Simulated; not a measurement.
# PtSe2 (Sudovikovite, P-3m1): zone-centre modes under pressure, part 3 of 3

Wanted: Grüneisen parameters and pressure coefficients of the modes of PtSe2 (Sudovikovite, P-3m1).

DFT PBEsol+D3(BJ), scalar-relativistic, plane waves, PAW; PAW set soft_1.

So far, highest optical mode at the zone centre (no LO-TO term) (cm⁻¹): step 4 (modes at rest) 222; step 6 (volume ratio 1.06) 218.

The database entry behind the starting cell has ideal inner coordinates that were not refined, so it need not match the best structure at ambient conditions.

## Step 8: Zone-centre modes of the member: 0.9 times the volume at rest

The zone-centre modes follow for 0.9 times the volume at rest.

input.yaml

```yaml
crystal:
  lattice:
    - [3.6733863318, 0.0, 0.0]
    - [-1.8366931659, 3.1812458812, 0.0]
    - [0.0, 0.0, 4.3174897734]
  atoms:
    - { symbol: Se, position: [0.3333333333, 0.6666666667, 0.2867723683] }
    - { symbol: Se, position: [0.6666666667, 0.3333333333, 0.7132276317] }
    - { symbol: Pt, position: [0.0, 0.0, 0.0] }
kpoints:
  mp_grid: { grid: [15, 15, 8] }
hamiltonian:
  xc: pbesol
  dispersion: d3bj
  pseudopotentials: { kind: paw, paw: { folder: soft_1 }, xc_functional: pbe }
scf:
  occupations: { method: methfessel_paxton, width: 0.2 }
output:
  eigenvalues: true
phonons:
  method: dfpt
```

Run with:

```console
> dft run input.yaml --threads 4 --pin off --max-ram 10240MiB --backend cpu --events-out ev --progress --plain --runs-dir out
```

Numbers of over 12 decimals in the logs are rounded to 6 here.

The log of the run:

```text
[...]
Crystal: 3 atoms, lattice volume = 50.454 Å³
Basis set: ecut = 420 eV, 987 PW (Γ), exchange–correlation on 50×50×60 points (8 copies of the dense FFT grid, shifted against one another)
Bands: 30, of which v1, the nominal top of the filled ones, is band 25 counted from 1 (24 counted from 0)
Symmetry: 12 space group operations
k-points: 488 of 1800 (irreducible under 2 space group operations, time reversal used)
[...]
k-point 2: bands = [... 21 lower, 13.8826, 14.6409, 14.6409, 16.1431, 18.2448, 18.2448, 20.1004, 23.0419, ... 1 higher]
  k-point 487: bands = [... 21 lower, 12.9307, 13.1921, 13.8537, 15.2619, 17.6854, 18.2747, 21.3717, 23.3262, ... 1 higher]
[...]
ASR residual: 2.903e-5 → 0.000e0 eV/Å²; symmetrization residual: 1.720e-5 eV/Å²
[...]
ASR residual per site (eV/Å²): 2.90e-5 2.90e-5 1.40e-5
  Γ frequencies (cm⁻¹): 0.00 0.00 0.00 183.80 183.80 237.58 246.66 248.06 248.06
[...]
[key lines of the parts left out:]
SCF converged after 13 iterations
Free energy (F): -23236.209644 eV
Fermi energy:    16.549254 eV
```

Run time: 1.7 min. Hardware: 4 threads of Arm Neoverse V1, shared host; peak memory 2.4 GiB.

This step gave:

- sum-rule residual before enforcement: 2.90e-5 eV/Å²
- highest optical mode at the zone centre (no LO-TO term): 248.1 cm⁻¹
- lowest optical zone-centre mode: 183.8 cm⁻¹

Patterns of degenerate modes are one choice out of their space. The modes at Γ (shares of kinetic energy by element, %):

| mode | frequency (cm⁻¹) | symmetry | Se % | Pt % |
| --- | --- | --- | --- | --- |
| 1 | 0.0 | acoustic | 45 | 55 |
| 2 | 0.0 | acoustic | 45 | 55 |
| 3 | 0.0 | acoustic | 45 | 55 |
| 4 | 183.8 | Eg | 100 | 0 |
| 5 | 183.8 | Eg | 100 | 0 |
| 6 | 237.6 | A2u | 55 | 45 |
| 7 | 246.7 | A1g | 100 | 0 |
| 8 | 248.1 | Eu | 55 | 45 |
| 9 | 248.1 | Eu | 55 | 45 |

The lowest optical mode is real, 184 cm⁻¹, and the highest lies at 248.1 cm⁻¹.

Between step 4 and this run (volume ratio 0.9) the value for the highest optical mode at the zone centre (no LO-TO term) moves from 222 cm⁻¹ to 248 cm⁻¹ (+12 %).

## Step 9: All members side by side

The members are set side by side, also those not shown above.

Each row is one cell with its response, relaxed at fixed volume as far as symmetry leaves anything free; energies are extrapolated to zero smearing, and E0 is that at rest; shape and atoms are relaxed in each cell where symmetry leaves them free; all runs use 15×15×8 k points and Methfessel-Paxton smearing of 0.2 eV. State of the crystal along the series:

| volume ratio | V (Å³/atom) | pressure (GPa) | E - E0 (meV/atom) | first cell vector (Å) | third cell vector (Å) |
| --- | --- | --- | --- | --- | --- |
| 0.9 | 16.82 | 12.77 | 65.29 | 3.673 | 4.317 |
| 0.92 | 17.19 | 9.43 | 39.51 | 3.689 | 4.377 |
| 0.94 | 17.57 | 6.533 | 20.96 | 3.703 | 4.437 |
| 0.96 | 17.94 | 4.005 | 8.744 | 3.716 | 4.5 |
| 0.98 | 18.31 | 1.829 | 2.04 | 3.728 | 4.564 |
| 0.99 | 18.5 | 0.8717 | 0.4885 | 3.734 | 4.596 |
| 1 | 18.69 | 5.81e-4 | 0 | 3.739 | 4.63 |
| 1.02 | 19.06 | -1.503 | 1.829 | 3.748 | 4.7 |
| 1.04 | 19.43 | -2.708 | 6.812 | 3.756 | 4.773 |
| 1.06 | 19.81 | -3.634 | 14.27 | 3.761 | 4.85 |

Each mode is tracked from rest by its pattern, and modes that stay within 0.3 cm⁻¹ of each other stand once; shape and atoms are relaxed in each cell where symmetry leaves them free; all runs use 15×15×8 k points and Methfessel-Paxton smearing of 0.2 eV. Optical modes along the series:

| V (Å³/atom) | mode 4 Eg (cm⁻¹) | mode 6 A1g (cm⁻¹) | mode 7 to A2u (cm⁻¹) | mode 8 (cm⁻¹) |
| --- | --- | --- | --- | --- |
| 16.82 | 183.8 | 246.7 | 237.6 | 248.1 |
| 17.19 | 179.3 | 239 | 233.7 | 242.2 |
| 17.57 | 176.6 | 234.1 | 230.2 | 236.7 |
| 17.94 | 173.8 | 229.3 | 227.1 | 231.5 |
| 18.31 | 170.4 | 223.2 | 224.4 | 226.7 |
| 18.5 | 168.8 | 220 | 223.2 | 224.5 |
| 18.69 | 167.3 | 217.1 | 222.1 | 222.4 |
| 19.06 | 165.1 | 211.7 | 220.2 | 218.7 |
| 19.43 | 163.8 | 206.8 | 218.8 | 215.6 |
| 19.81 | 163.1 | 202.5 | 217.8 | 213.2 |

From cubic fits (parabolas where under five rows exist) of ln ω and P against ln V through the rows within about 4 % of rest: γ = −d ln ω / d ln V and dω/dP = γ ω / B. Slopes at rest:

| mode | fitted frequency at rest (cm⁻¹) | Grüneisen parameter γ | dω/dP (cm⁻¹/GPa) |
| --- | --- | --- | --- |
| mode 4 Eg | 167.4 | 0.8 | 1.62 |
| mode 6 A1g | 217.1 | 1.33 | 3.48 |
| mode 7 to A2u | 222.1 | 0.47 | 1.25 |
| mode 8 | 222.4 | 0.9 | 2.41 |

## Step 10: Outcome

```
members                                                          : 10
highest optical mode at the zone centre (no LO-TO term), at rest : 222.4 cm⁻¹
bulk modulus at rest                                             : 83.1 GPa
mode 4 Eg, γ                                                     : 0.80
mode 6 A1g, γ                                                    : 1.33
mode 7 to A2u, γ                                                 : 0.47
mode 8, γ                                                        : 0.90
```

What this shows: The series spans -3.6 to 12.8 GPa, and the slope at rest gives a bulk modulus of 83 GPa. Among the modes in the table of slopes γ runs from 0.47 (mode 7 to A2u) to 1.33 (mode 6 A1g). One k mesh and one cutoff serve the ground states and modes of all volumes. These are harmonic frequencies at zero temperature: anharmonic shifts, linewidths and thermal expansion are left out. Spin-orbit coupling is left out, which can matter for the heavy elements here. With no gap, or one that is small against the smearing, the frequencies hang on the k mesh and the smearing, most of all near Kohn anomalies. A semilocal functional can close a gap that the real compound would have, so the metallic treatment may be an artefact of the level. In the phonons the program holds the C6 weights of the dispersion term fixed, leaving out their change with coordination. The PAW files were made for PBE; the program adapts parts of them to the functional of the run, but their partial waves stay those of PBE, an approximation that was not tested in this session. Only the zone centre was solved, so an instability at another wavevector cannot show here.

[Logs are printed without paths, hosts, clocks, repeated set-up lines and the standing remarks that a program may print on its own settings, such as how far it seeks lower states.]

[Hosts, paths, dates, database ids (printed as entryN), source tags and the programs' standing remarks are cut or masked in the printed files.]
